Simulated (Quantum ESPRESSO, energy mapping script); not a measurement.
# Spin model of FeClO from collinear orders (isotropic strain to volume × 0.97), part 2 of 2

How strongly do the moments of FeClO couple under PBE+U (4.5 eV), QE, GBRV? The plan is to run several orders and fit a Heisenberg model.

PBE with U = 4.5 eV on Fe d, ortho-atomic projectors; plane waves, U on orthogonalised atomic orbitals unless named otherwise, collinear spin, no spin–orbit coupling.

So far. Step 3 (Order 2: compensated +−, cell A of 6 atoms): The run ends antiferromagnetic, 5.19 meV a magnetic atom below the parallel order of its cell. Step 4 (Order 3: parallel, cell B of 12 atoms): The run ends ferromagnetic. For each magnetic atom its energy differs from the parallel run of the first cell by -0.11 meV, an error that one common reference would have brought in.

The database entry behind the starting cell differs from later determinations by our own check (an axis about 3.3 % short against later determinations), so it need not match the best structure at ambient conditions.

## 5. Run 4 (compensated +−+−; cell B, 12 atoms)

Level of this step: PBE with U = 4.5 eV on Fe d, ortho-atomic projectors, GBRV potentials (Quantum ESPRESSO).

This order reverses 2 of the 4 neighbours at 2.88 Å and 2 of the 2 neighbours at 3.27 Å, counted for an average magnetic atom.

pw.in

```
&control
  calculation = 'scf'
  prefix = 'pw'
  outdir = './tmp/'
  pseudo_dir = './pseudo/'
  verbosity = 'low'
/
&system
  ibrav = 0
  nat = 12
  ntyp = 4
  ecutwfc = 45
  ecutrho = 360
  nbnd = 78
  occupations = 'smearing'
  smearing = 'fd'
  degauss = 0.00367493
  nspin = 2
  starting_magnetization(1) = 0.2500
  starting_magnetization(2) = -0.2500
/
&electrons
  conv_thr = 3.0e-08
  electron_maxstep = 120
  mixing_beta = 0.3
  mixing_mode = 'plain'
/
ATOMIC_SPECIES
  Fe1 55.8450 Fe.upf
  Fe2 55.8450 Fe.upf
  Cl 35.4500 Cl.upf
  O 15.9990 O.upf
CELL_PARAMETERS angstrom
  -3.26666439 3.71211862 0.00000000
  -3.26666439 -3.71211862 0.00000000
  3.26666439 0.00000000 7.57272199
ATOMIC_POSITIONS crystal
  Fe1 0.79850000 0.29850000 0.09700000
  Fe2 0.29850000 0.79850000 0.09700000
  Fe1 0.70150000 0.70150000 0.90300000
  Fe2 0.20150000 0.20150000 0.90300000
  Cl 0.65250000 0.15250000 0.30500000
  Cl 0.15250000 0.65250000 0.30500000
  Cl 0.84750000 0.84750000 0.69500000
  Cl 0.34750000 0.34750000 0.69500000
  O 0.95850000 0.45850000 0.91700000
  O 0.45850000 0.95850000 0.91700000
  O 0.54150000 0.54150000 0.08300000
  O 0.04150000 0.04150000 0.08300000
K_POINTS automatic
  4 4 4 0 0 0
HUBBARD {ortho-atomic}
U Fe1-3d 4.5
U Fe2-3d 4.5
```

Launch:

```console
OMP_NUM_THREADS=1 mpirun -n 4 pw.x -nk 4 -in pw.in > pw.out
```

Log:

```text
[banner, memory and clock lines left out]
Program PWSCF v.7.5 starts
[...]
unit-cell volume          =    1239.3814 (a.u.)^3
     number of atoms/cell      =           12
[...]
number of electrons       =       116.00
     number of Kohn-Sham states=           78
     kinetic-energy cutoff     =      45.0000  Ry
     charge density cutoff     =     360.0000  Ry
[...]
The total energy is F=E-TS. E is the sum of the following terms:
     one-electron contribution =   -1385.51838817 Ry
     hartree contribution      =     732.74649629 Ry
     xc contribution           =    -184.62647721 Ry
     ewald contribution        =    -426.45718078 Ry
     Hubbard energy            =       0.45956042 Ry
     total magnetization       =     0.00 Bohr mag/cell
     absolute magnetization    =    17.29 Bohr mag/cell
     convergence has been achieved in  13 iterations
[key lines of the parts left out:]
!    total energy              =   -1263.39598944 Ry
the Fermi energy is     7.3359 ev
```

Run time: 3.6 min. Hardware: 4 MPI ranks of Arm Neoverse V1, shared host; peak memory 1.5 GiB; 14 min of CPU time.

The run ends antiferromagnetic, 164.75 meV a magnetic atom below the parallel order of its cell.

## 6. Order 5: uncompensated +++−, cell B of 12 atoms

This order reverses 2 of the 4 neighbours at 2.88 Å and 1 of the 2 neighbours at 3.27 Å, counted for an average magnetic atom.

Edit pw.in of step 5 so:

```diff
@@ -13,3 +13,3 @@
   ecutrho = 360
-  nbnd = 78
+  nbnd = 83
   occupations = 'smearing'
@@ -38,3 +38,3 @@
   Fe1 0.79850000 0.29850000 0.09700000
-  Fe2 0.29850000 0.79850000 0.09700000
+  Fe1 0.29850000 0.79850000 0.09700000
   Fe1 0.70150000 0.70150000 0.90300000
```

Log:

```text
[banner, memory and clock lines left out]
Program PWSCF v.7.5 starts
[...]
unit-cell volume          =    1239.3814 (a.u.)^3
     number of atoms/cell      =           12
[...]
number of electrons       =       116.00
     number of Kohn-Sham states=           83
     kinetic-energy cutoff     =      45.0000  Ry
     charge density cutoff     =     360.0000  Ry
[...]
The total energy is F=E-TS. E is the sum of the following terms:
     one-electron contribution =   -1385.28870047 Ry
     hartree contribution      =     732.58948584 Ry
     xc contribution           =    -184.66201257 Ry
     ewald contribution        =    -426.45718078 Ry
     Hubbard energy            =       0.44613216 Ry
     total magnetization       =    10.00 Bohr mag/cell
     absolute magnetization    =    18.44 Bohr mag/cell
     convergence has been achieved in  13 iterations
[key lines of the parts left out:]
!    total energy              =   -1263.37227623 Ry
the Fermi energy is     7.4161 ev
```

Run time: 2.9 min. Hardware: 4 MPI ranks; peak memory 1.4 GiB.

The run ends ferrimagnetic, 84.09 meV a magnetic atom below the parallel order of its cell.

## 7. From energies to couplings

Each energy difference is a sum of couplings weighted by the pairs that the order reverses. A few near shells are fitted to the differences by least squares. Energies are those extrapolated to zero occupation width, not the free energies F.

The orders that converged (zero: parallel moments in the same cell):

```
                       order  atoms  energy (meV a magnetic atom)  moments (μB)  moments kept as typed  opposed neighbours at 2.88, 3.27 Å
          parallel in cell A      6                          0.00          3.79                    yes                                0, 0
    compensated +− in cell A      6                         -5.19          3.77                    yes                                4, 0
          parallel in cell B     12                          0.00          3.79                    yes                                0, 0
  compensated +−+− in cell B     12                       -164.75          3.72                    yes                                2, 2
uncompensated +++− in cell B     12                        -84.09  3.71 to 3.78                    yes                                2, 1
```

The Heisenberg fit (each pair counts twice, positive J is ferromagnetic):

```csv
pair,distance (Å),neighbours,J (meV)
Fe–Fe,2.88,4,-0.659
Fe–Fe,3.27,2,-40.6
```

These orders cannot tell some unfitted shells from fitted ones: the value at 2.88 Å holds J(2.88) + J(5.44) + J(5.99) and the value at 3.27 Å holds J(3.27) + J(3.71); other unfitted shells add to the values wholly or in part. No temperature is drawn.

Limits of this fit: a shell as near as the strongest one is not fixed by these orders, so no temperature is drawn.

## 8. Comparison

The first set of orders, under PBE+U (4.5 eV), QE, GBRV, isotropic strain to volume × 1, took 52 min of CPU time summed over its finished orders (seed run apart), these 44 min.

```
                                  quantity  this set  first set
J at 2.88 Å (2.90 Å in the first set), meV    -0.659     -0.232
J at 3.27 Å (3.30 Å in the first set), meV     -40.6      -37.0
```

The coupling that led in the first set goes from -37.0 to -40.6 meV.

## 9. What came out

```
lowest order tried                                              : compensated +−+− in cell B
largest fitted value (a combination of shells), Fe–Fe at 3.27 Å : -40.6 meV
```

**Reading.** Of the orders tried, FeClO (isotropic strain to volume × 0.97) prefers the order “compensated +−+− in cell B” under PBE+U (4.5 eV), QE, GBRV, with 2 of 4 neighbours at 2.88 Å and 2 of 2 neighbours at 3.27 Å opposed. Orders that were not tried, spirals among them, may lie lower. The largest fitted value is -41 meV, at 3.27 Å. It is a combination of shells that these orders cannot split, so neither its size nor its sign can be laid on that pair alone. The orders also reverse pairs at 3.71 and 5.44 Å, which are not fitted, so the fitted values hold their part too. No fitted order reverses the pairs at 4.94 Å, so their coupling is unknown and is set to zero in the model. The 3 differences hold only 2 independent equations for a pair model, so the fit of 2 couplings has none to spare and its small miss tests the pair form alone. In the fitted orders moments change by up to 2.1 % against the parallel run of the same cell, so their size stays put. A shell as near as the strongest one is not fixed by these orders, so no temperature is given. With a near shell that the orders cannot separate, no temperature is given.

[Logs and program files are shortened in this print: banners, set-up blocks, solver, clock and traceback lines can be left out without a mark of their own.]

[Logs are printed without paths, hosts, clocks, repeated set-up lines and the standing remarks that a program may print on its own settings, such as how far it seeks lower states.]

[Hosts, paths, dates, database ids (printed as entryN), source tags and the programs' standing remarks are cut or masked in the printed files.]

[Where a cell is said to come from a database of computed structures, the database is the Materials Project.]
